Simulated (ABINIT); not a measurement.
Planning a run of ABINIT 10.8.3 on WO3 (P6/mmm). The input:

```
acell 3*1.0 Angstrom
rprim 
  7.297999999989 0.000000000003 0.000000000000
  -3.648999999997 6.320253396808 0.000000000000
  0.000000000000 0.000000000000 3.899000000000
ntypat 2
znucl 74 8
natom 12
typat 1 1 1 2 2 2 2 2 2 2 2 2
xred 
  0.500000000000 0.000000000000 0.000000000000
  0.500000000000 0.500000000000 0.000000000000
  0.000000000000 0.500000000000 0.000000000000
  0.500000000000 0.000000000000 0.500000000000
  0.500000000000 0.500000000000 0.500000000000
  0.000000000000 0.500000000000 0.500000000000
  0.212000000000 0.424000000000 0.000000000000
  0.788000000000 0.212000000000 0.000000000000
  0.576000000000 0.788000000000 0.000000000000
  0.788000000000 0.576000000000 0.000000000000
  0.212000000000 0.788000000000 0.000000000000
  0.424000000000 0.212000000000 0.000000000000
pp_dirpath "pseudos"
pseudos "W.upf, O.upf"
ecut 36
ngkpt 3 3 4
nshiftk 1
shiftk 0 0 0
kptopt 1
chksymbreak 0
istwfk *1
occopt 1
irdwfk 1
optdriver 4
nband 219
gwcalctyp 0
ecutsigx 36
symsigma 1
nkptgw 2
kptgw 
  0.0000000000 0.0000000000 0.5000000000
  0.0000000000 0.0000000000 0.0000000000
bdgw 
  47 50
  47 51
ecuteps 3.3
irdscr 1
ppmodel 1
indata_prefix "in"
outdata_prefix "out"
tmpdata_prefix "tmp"
```

```sh
OMP_NUM_THREADS=1 mpirun -n 4 abinit run.abi > log
```

How long will it take on 4 MPI ranks of Arm Neoverse V1, shared host, and how much memory?

It took 37 s; on shared hardware allow 19 s to 75 s. Peak host memory was 2.9 GiB.

[Paths, hosts, dates, memory and timing lines, banners, echoed tables and standing remarks are left out of the program output.]

[Logs are printed without paths, hosts, clocks, repeated set-up lines and the standing remarks that a program may print on its own settings, such as how far it seeks lower states.]

[Runs of the session that timed out or met a known fault of the program may be left out.]

[Hosts, paths, dates, database ids (printed as entryN), source tags and the programs' standing remarks are cut or masked in the printed files.]

[G0W0 gaps are taken among the corrected bands and points alone; a level outside them can change the order at an edge.]

[Where the unnamed code stands beside ABINIT at settings called matched, ABINIT's density can come from a denser mesh and the files from another edition; pairs whose starting gaps differed by over 0.03 eV were left out, so agreement reads better than it is.]
